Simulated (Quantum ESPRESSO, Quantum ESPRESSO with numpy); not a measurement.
## What limits the mobility in MgO

Aim: how strongly do carriers in MgO couple to the lattice, and what mobility can be expected? The cell was relaxed beforehand at this level; its volume lies 0.7 % over that of the starting entry.

Main program and level: Quantum ESPRESSO 7.5; DFT PBEsol, scalar-relativistic, plane waves, PseudoDojo norm-conserving pseudopotentials.

Most raw output is cut from this account.

## 1. Set-up

The structure is hexagonal, space group P6_3/mmc (No. 194). Conventional cell: a = 3.492 Å, b = 3.492 Å, c = 4.194 Å, α = 90.00°, β = 90.00°, γ = 120.00°. Mg has 5 O at 2.02 to 2.10 Å nearest. O has 5 Mg at 2.02 to 2.10 Å nearest. Farther neighbours and most contacts between anions are not listed.

## 2. Ground state

The self-consistent density of the unstrained cell, on which its band runs build.

File scf.in:

```
&CONTROL
  calculation = 'scf'
  prefix      = 'x'
  outdir      = './tmp'
  pseudo_dir  = './pseudo'
  tprnfor     = .true.
  tstress     = .true.
/
&SYSTEM
  ibrav       = 0
  nat         = 4
  ntyp        = 2
  ecutwfc     = 84.0
  occupations = 'fixed'
  nbnd        = 18
/
&ELECTRONS
  conv_thr         = 1.0d-12
  mixing_beta      = 0.7
  electron_maxstep = 100
/
ATOMIC_SPECIES
 Mg     24.3050  Mg.upf
 O      15.9990  O.upf
CELL_PARAMETERS angstrom
     3.492436128    0.000000000    0.000000000
    -1.746218064    3.024538408    0.000000000
     0.000000000    0.000000000    4.194192828
ATOMIC_POSITIONS crystal
 Mg     0.666666667   0.333333333   0.750000000
 Mg     0.333333333   0.666666667   0.250000000
 O      0.666666667   0.333333333   0.250000000
 O      0.333333333   0.666666667   0.750000000
K_POINTS automatic
 9 9 6 0 0 0
```

On the command line:

```sh
$ OMP_NUM_THREADS=1 mpirun -n 4 pw.x -nk 4 -in scf.in > scf.out
```

The job ended after 14 s (4 MPI ranks of Arm Neoverse V1, shared host; peak memory 0.08 GiB; 56 s of CPU time).

This step gave:

| Item | Value |
| --- | --- |
| free energy | -4131.0874 eV |
| energy per atom | -1032.7719 eV |
| volume per atom | 11.08 Å³ |
| pressure | 0.01067 GPa |
| gap on the ground-state mesh | 3.305 eV |

At this level the gap is 3.31 eV on the k-mesh of the self-consistent run, which can miss the band edges.

## 3. Curvature at the band edges

Central differences along 13 directions give the curvature at each extremum. Two step lengths are used, which the caption names.

File bands.in:

```
&CONTROL
  verbosity = 'high'
  calculation = 'bands'
  prefix      = 'x'
  outdir      = './tmp'
  pseudo_dir  = './pseudo'
/
&SYSTEM
  nbnd = 26
  ibrav       = 0
  nat         = 4
  ntyp        = 2
  ecutwfc     = 84.0
  occupations = 'fixed'
/
&ELECTRONS
  diago_full_acc = .true.
  diago_thr_init = 1.0d-9
  conv_thr         = 1.0d-12
  mixing_beta      = 0.7
  electron_maxstep = 100
/
ATOMIC_SPECIES
 Mg     24.3050  Mg.upf
 O      15.9990  O.upf
CELL_PARAMETERS angstrom
     3.492436128    0.000000000    0.000000000
    -1.746218064    3.024538408    0.000000000
     0.000000000    0.000000000    4.194192828
ATOMIC_POSITIONS crystal
 Mg     0.666666667   0.333333333   0.750000000
 Mg     0.333333333   0.666666667   0.250000000
 O      0.666666667   0.333333333   0.250000000
 O      0.333333333   0.666666667   0.750000000
K_POINTS crystal
 159
   0.000000000  0.000000000  0.000000000 1
   0.004446708 -0.002223354  0.000000000 1
   0.000000000  0.003850962  0.000000000 1
   0.000000000  0.000000000  0.005340212 1
   0.003144297  0.001150893  0.000000000 1
   0.003144297 -0.004295190  0.000000000 1
   0.003144297 -0.001572149  0.003776100 1
   0.003144297 -0.001572149 -0.003776100 1
      [... 151 more points cut here ...]
```

On the command line:

```sh
$ OMP_NUM_THREADS=1 mpirun -n 4 pw.x -nk 4 -in bands.in > bands.out
```

Run time: 23 s. Hardware: 4 MPI ranks; peak memory 0.09 GiB.

This step gave:

```
gap                             : 3.305 eV
least direct gap at the extrema : 3.305 eV
```

Principal masses from central differences at 0.008 and 0.03 1/Å; none where several bands meet, where no mass tensor could be fitted or where the gap at the point is too small for a parabola; 0.04 and 0.08 1/Å away from Γ, extrapolated to zero step, since the plane-wave count jumps with k. Band extrema:

```csv
band,point,k1,k2,k3,valleys in the zone,degeneracy,E - E_VBM (eV),direct gap there (eV),m1 (m_e),m2 (m_e),m3 (m_e),DOS mass of one valley (m_e),conductivity mass (m_e),non-parabolicity (1/eV)
conduction,Γ,0,0,0,1,1,3.305,3.305,0.337,0.337,0.371,0.348,0.348,-
valence,Γ,0,0,0,1,1,0,3.305,0.393,2.03,2.04,1.18,0.85,-
valence,H,0.3333,0.3333,-0.5,2,2,-0.3733,8.373,-,-,-,-,-,-
```

The refined gap is 3.305 eV, within a few meV of the value on the ground-state mesh.

## 4. Deformation potentials

Levels of different cells share no zero. Differences between bands need none; single edges are taken against the potential at the nuclei and a deep semicore band.

This step: DFT PBEsol, scalar-relativistic, plane waves, PseudoDojo norm-conserving pseudopotentials (Quantum ESPRESSO with numpy post-processing).

This step gave:

* modulus for uniform scaling (Voigt): 130.9 GPa
* conduction volume potential: -1.589 eV, from the deepest semicore band
* valence volume potential: 3.47 eV, from the deepest semicore band
* longitudinal constants: 182.2, 182.2, 259.1 GPa, along x, y and z of the run's Cartesian frame, ions relaxed
* effective acoustic potentials: 1.51, 4.13 eV, electrons and holes, as the scattering model takes them: the volume part, with a shear part where a uniaxial potential or b and d were obtained; below cubic symmetry the r.m.s. over the strain directions that were run, each counted once
* bulk modulus: 130.6 GPa
* volume deformation potential of the gap: -5.059 eV, dE_gap/dlnV
* pressure coefficient of the gap: 38.3 meV/GPa

Central differences at +-0.01; hydro per unit volume strain; mean over a degenerate set; potential at the nuclei: smooth potential under a Gaussian of 0.2 Å, mean over atoms; neither reference gives absolute potentials. Deformation, by row:

| strain | band | point | kx (Å⁻¹) | ky (Å⁻¹) | kz (Å⁻¹) | dE/d(strain), from the electrostatic potential at the nuclei (eV) | the same from the deepest semicore band (eV) | lowest branch less the mean (eV) | highest branch less the mean (eV) |
| --- | --- | --- | --- | --- | --- | --- | --- | --- | --- |
| hydro | conduction | Γ | 0 | 0 | 0 | -3.013 | -1.589 | - | - |
| hydro | valence | Γ | 0 | 0 | 0 | 2.046 | 3.47 | - | - |
| xx | conduction | Γ | 0 | 0 | 0 | -3.309 | -1.847 | - | - |
| xx | valence | Γ | 0 | 0 | 0 | 1.127 | 2.589 | - | - |
| zz | conduction | Γ | 0 | 0 | 0 | -2.417 | -1.067 | - | - |
| zz | valence | Γ | 0 | 0 | 0 | 3.885 | 5.235 | - | - |

One per cent more volume, by uniform scaling, moves the gap of 3.31 eV by -51 meV.

## 5. Zone-centre phonons and dielectric response

Polar scattering is set by the two dielectric constants and the longitudinal optical modes, which linear response at the zone centre gives.

This step: DFT PBEsol, scalar-relativistic, plane waves, PseudoDojo norm-conserving pseudopotentials (Quantum ESPRESSO 7.5).

File ph.in:

```
phonons
&INPUTPH
  prefix = 'x'
  outdir = './tmp'
  fildyn = 'g.dyn'
  tr2_ph = 1.0d-16
  epsil  = .true.
/
0.000000000 0.000000000 0.000000000
```

scf.in is that of step 2.

On the command line:

```sh
$ OMP_NUM_THREADS=1 mpirun -n 4 ph.x -nk 4 -in ph.in > ph.out
```

Run time: 7 min. Hardware: 4 MPI ranks; peak memory 0.25 GiB; 28 min of CPU time.

ε∞:

```
3.04 0.00 0.00
0.00 3.04 0.00
0.00 0.00 3.06
```

Born charge (rows field, columns displacement), before the sum rule (e), principal values of the symmetric part by kind of site:

```csv
atom,atoms with these values,low,middle,high,mean
Mg1,2,1.78,1.78,2.02,1.86
O3,2,-2.02,-1.78,-1.78,-1.86
```

In full for O3:

```
-1.78  0.00  0.00
 0.00 -1.78  0.00
 0.00  0.00 -2.02
```

Normalised displacements of the dynamical-matrix file; no sum rule. Modes at Γ, with each element's share of the kinetic energy (negative means imaginary):

```csv
mode,frequency (cm⁻¹),symmetry,Mg %,O %
1,-36.3,E_1u I,61,39
2,-36.3,E_1u I,61,39
3,49.0,A_2u I,60,40
4,286.0,E_2g R,74,26
5,286.0,E_2g R,74,26
6,374.2,A_2u I,40,60
7,410.1,B_1g,99,1
8,490.6,E_1u I,39,61
9,490.6,E_1u I,39,61
10,499.3,E_2g R,26,74
11,499.3,E_2g R,26,74
12,533.1,B_1g,1,99
```

Displacements in mode 2 (-36.3 cm⁻¹), the largest set to 1:
```
Mg1 0.00 1.00 0.00
Mg2 0.00 1.00 0.00
O3  0.00 0.99 0.00
O4  0.00 0.99 0.00
```

Displacements in mode 7 (410.1 cm⁻¹), the largest set to 1:
```
Mg1  0.00  0.00  1.00
Mg2  0.00  0.00 -1.00
O3   0.00  0.00  0.10
O4   0.00  0.00 -0.10
```

The three lowest modes stand at up to 49 cm⁻¹ in size, where pure translations would give zero.

## 6. Modes, infrared intensities and the static constant

The dynamical matrix is diagonalised with the sum rule, and the modes' dipoles give the ionic part of the static constant.

File dynmat.in:

```
&INPUT
  fildyn = 'g.dyn'
  asr    = 'simple'
  fileig = 'dynmat.eig'
  lperm  = .true.
/
```

On the command line:

```sh
$ dynmat.x -in dynmat.in > dynmat.out
```

It took 0.45 s on 1 thread; peak memory 0.25 GiB.

Unit eigenvectors of the mass-weighted matrix after the sum rule; no LO-TO term. Modes at Γ, with each element's share of the kinetic energy:

```
mode  frequency (cm⁻¹)  symmetry  Mg %  O %
   1               0.0    E_1u I    60   40
   2               0.0    E_1u I    60   40
   3               0.0    A_2u I    60   40
   4             288.9    E_2g R    74   26
   5             288.9    E_2g R    74   26
   6             371.6    A_2u I    40   60
   7             406.1      B_1g    99    1
   8             491.4    E_1u I    40   60
   9             491.4    E_1u I    40   60
  10             499.7    E_2g R    26   74
  11             499.7    E_2g R    26   74
  12             532.0      B_1g     1   99
```

Displacements in mode 5 (288.9 cm⁻¹), the largest set to 1:
```
Mg1 -0.04  1.00  0.00
Mg2  0.04 -1.00  0.00
O3   0.03 -0.74  0.00
O4  -0.03  0.74  0.00
```

Displacements in mode 12 (532.0 cm⁻¹), the largest set to 1:
```
Mg1  0.00  0.00 -0.06
Mg2  0.00  0.00  0.06
O3   0.00  0.00  1.00
O4   0.00  0.00 -1.00
```

Each mode apart, no LO-TO term. Infrared lines, with heights relative to the strongest:

```
position (cm⁻¹)  lines merged   label  IR intensity, relative
            289             2  E_2g R                     0.0
            372             1  A_2u I                      64
            406             1    B_1g                     0.0
            491             2  E_1u I                     100
            500             2  E_2g R                     0.0
            532             1    B_1g                     0.0
```

ε₀ (ions relaxed, fixed cell):

```
6.06 0.00 0.00
0.00 6.06 0.00
0.00 0.00 9.85
```

The highest mode in this list at Γ, 532.0 cm⁻¹, is mostly motion of O (99 % of the kinetic energy). The strongest infrared line lies at 491 cm⁻¹ (E_1u I), followed by 372 (A_2u I).

## 7. Zone-centre modes with the field of longitudinal waves

File dynmat.in:

```
&INPUT
  fildyn = 'g.dyn'
  asr    = 'simple'
  fileig = 'dynmat.eig'
  q(1)   = 1.0
  q(2)   = 0.0
  q(3)   = 0.0
/
```

On the command line:

```sh
$ dynmat.x -in dynmat.in > dynmat.out
```

Wall time 0.45 s (1 thread); peak memory 0.25 GiB.

## 8. Zone-centre modes with the field of longitudinal waves

File dynmat.in:

```
&INPUT
  fildyn = 'g.dyn'
  asr    = 'simple'
  fileig = 'dynmat.eig'
  q(1)   = 0.0
  q(2)   = 0.0
  q(3)   = 1.0
/
```

On the command line:

```sh
$ dynmat.x -in dynmat.in > dynmat.out
```

Run time: 0.45 s. Hardware: 1 thread; peak memory 0.25 GiB.

## 9. Models fed with these numbers

The masses and dielectric data now enter closed formulas: Feynman's polaron for polar coupling, and, with the potentials and the stiffness, relaxation times for acoustic, polar and impurity scattering.

This step: DFT PBEsol, scalar-relativistic, plane waves, PseudoDojo norm-conserving pseudopotentials (Quantum ESPRESSO with numpy post-processing).

Numbers from this step:

- electron hydrogenic level: 88.3 meV, effective-mass donor or acceptor, conductivity mass and static constant
- electron bohr radius: 11.1 Å
- Fröhlich estimate of the gap shift: -344 meV, zero-point, weak-coupling estimate

Parabolic valleys; elastic rates added, polar scattering with in-scattering (Rode's ladder). Electrons at 300 K, model:

| n = N_ionised (cm^-3) | mobility (cm²/Vs) | \|S\| (uV/K) | conductivity (S/cm) | power factor (uW/cm K²) |
| --- | --- | --- | --- | --- |
| 1.00e15 | 362 | 911 | 0.0579 | 0.0481 |
| 1.00e16 | 347 | 715 | 0.556 | 0.284 |
| 1.00e17 | 286 | 524 | 4.58 | 1.25 |
| 1.00e18 | 171 | 334 | 27.4 | 3.07 |
| 1.00e19 | 89.9 | 145 | 144 | 3.05 |
| 1.00e20 | 61.3 | 45 | 982 | 2.01 |

Parabolic valleys; elastic rates added, polar scattering with in-scattering (Rode's ladder). Holes at 300 K, model:

```csv
n = N_ionised (cm^-3),mobility (cm²/Vs),|S| (uV/K),conductivity (S/cm),power factor (uW/cm K²)
1.00e15,71.4,1067,0.0114,0.013
1.00e16,70.3,869,0.113,0.0851
1.00e17,64.7,675,1.04,0.472
1.00e18,47.5,486,7.62,1.8
1.00e19,27.6,294,44.2,3.82
1.00e20,16.6,113,266,3.39
```

Isotropic Froehlich model, one effective LO mode; binding, v, w, mass and radius near 0 K, while the mobility takes v and w at 300 K. Polarons, by row:

| carrier | Froehlich alpha | alpha hw (meV) | Feynman binding energy (meV) | v | w | model mass v²/w² (band masses) | radius (Å) | Hellwarth mobility at 300 K (cm²/Vs) |
| --- | --- | --- | --- | --- | --- | --- | --- | --- |
| electron | 1.44 | 121 | 124 | 3.12 | 2.75 | 1.28 | 23.9 | 97 |
| hole | 2.64 | 223 | 233 | 3.31 | 2.56 | 1.67 | 9.34 | 15.9 |

300 K, model. Mobility against carriers; values in cm²/Vs:

| carriers (cm^-3) | electron, mobility | hole, mobility |
| --- | --- | --- |
| 1.0e15 | 362 | 71.4 |
| 1.0e16 | 347 | 70.3 |
| 1.0e17 | 286 | 64.7 |
| 1.0e18 | 171 | 47.5 |
| 1.0e19 | 89.9 | 27.6 |
| 1.0e20 | 61.3 | 16.6 |

Models at n = N_ionised = 1e16 cm^-3; no intervalley or optical deformation scattering. The electron mobility by temperature; values in cm²/Vs:

```csv
temperature (K),Hellwarth polaron,acoustic,polar optical,impurity,total
100,26100,4.0e5,2.8e5,6110,5650
150,1440,2.2e5,11000,9610,4260
200,361,1.4e5,2110,13400,1610
300,97,78000,366,21800,347
400,51.9,50600,142,31100,139
500,36.1,36200,78.5,41100,77.6
700,24,21900,39.9,62800,39.7
```

Models at n = N_ionised = 1e16 cm^-3; no intervalley or optical deformation scattering. Table of hole mobility by temperature; values in cm²/Vs:

```
temperature (K)  Hellwarth polaron  acoustic  polar optical  impurity  total
            100               4350      3550          62300      3680   1300
            150                239      1930           2450      5960    746
            200               59.6      1260            471      8470    299
            300               15.9       684           81.8     14000   70.3
            400               8.54       444           31.7     20200   29.1
            500               5.98       318           17.5     26900   16.5
            700               4.06       192            8.9     41600   8.47
```

Formulas: α = (e²/4πε₀ħ)(1/ε∞ − 1/ε₀)√(m/2ħω) with the density-of-states mass of one valley; Feynman's variational v and w at temperature (Ōsaka), with Hellwarth's mobility on the conductivity mass; acoustic rate ∝ D² kT g(E)/C; Brooks–Herring impurities; elastic rates added at each energy, and the polar term solved with its in-scattering on Rode's ladder of energies E ± ħω; hydrogenic level 13.6 eV · m/ε₀² on the conductivity mass. The relaxation-time rows were computed again from the same inputs, since a first pass had left out the in-scattering and read low.

The models took:

| Property | Result |
| --- | --- |
| masses from | DFT PBEsol, scalar-relativistic, plane waves, PseudoDojo norm-conserving pseudopotentials  |
| coupling from | DFT PBEsol, scalar-relativistic, plane waves, PseudoDojo norm-conserving pseudopotentials  |
| ε∞ | 3.044  |
| ε static | 7.322  |
| LO energy | 84.36 meV, effective (Hellwarth-Biaggio B) |
| longitudinal modulus | 207.9 GPa |
| potential reference | deepest semicore band  |
| electron DOS mass | 0.348 m_e, one valley and band |
| electron conductivity mass | 0.348 m_e |
| electron valleys or bands | 1  |
| electron deformation potential | 1.51 eV (0.5 at least) |
| hole DOS mass | 1.18 m_e, one valley and band |
| hole conductivity mass | 0.85 m_e |
| hole valleys or bands | 1  |
| hole deformation potential | 4.13 eV (0.5 at least) |

## 10. Outcome

```
electron polaron                           : α = 1.44, binding 124 meV, Hellwarth mobility (polar modes) 97 cm²/Vs at 300 K
hole polaron                               : α = 2.64, binding 233 meV, Hellwarth mobility (polar modes) 15.9 cm²/Vs at 300 K
electron mobility, model, 300 K, 1e17 cm⁻³ : 286 cm²/Vs
hole mobility, model, 300 K, 1e17 cm⁻³     : 64.7 cm²/Vs
electron hydrogenic level                  : 88.3 meV, effective-mass donor or acceptor, conductivity mass and static constant
electron bohr radius                       : 11.1 Å
Fröhlich estimate of the gap shift         : -344 meV, zero-point, weak-coupling estimate
```

The relaxation-time mobilities include in-scattering, computed again from the inputs after a first pass without it. Both carriers couple with intermediate strength, and form large polarons of raised mass. The continuum model cannot tell whether a carrier traps itself on a few atoms, as holes do in many halides and oxides. Two models stand side by side: the polaron model dresses the carrier and counts polar modes alone, while the relaxation-time model keeps the bare mass and adds acoustic and impurity scattering, so their mobilities need not agree. Hellwarth's formula also reads low where kT is well under the phonon energy, by about 3kT/2ħω. For electrons at 300 K and 1e16 cm⁻³ the polar optical scattering limits the model's mobility. For holes at 300 K and 1e16 cm⁻³ the polar optical scattering limits the model's mobility. The masses differ strongly by direction, which one averaged mobility hides. These are closed-form models on parabolic, isotropic bands, good for trends. They leave out intervalley, optical deformation and piezoelectric scattering, so where polar coupling is weak the mobilities can be several times too high, for holes up to ten times. Semilocal functionals usually give gaps that are too small, and light masses that are too light along with them.

[Launcher and loader lines and one remark on files are left out of these logs.]

[Logs are printed without paths, hosts, clocks, repeated set-up lines and the standing remarks that a program may print on its own settings, such as how far it seeks lower states.]

[Hosts, paths, dates, database ids (printed as entryN), source tags and the programs' standing remarks are cut or masked in the printed files.]
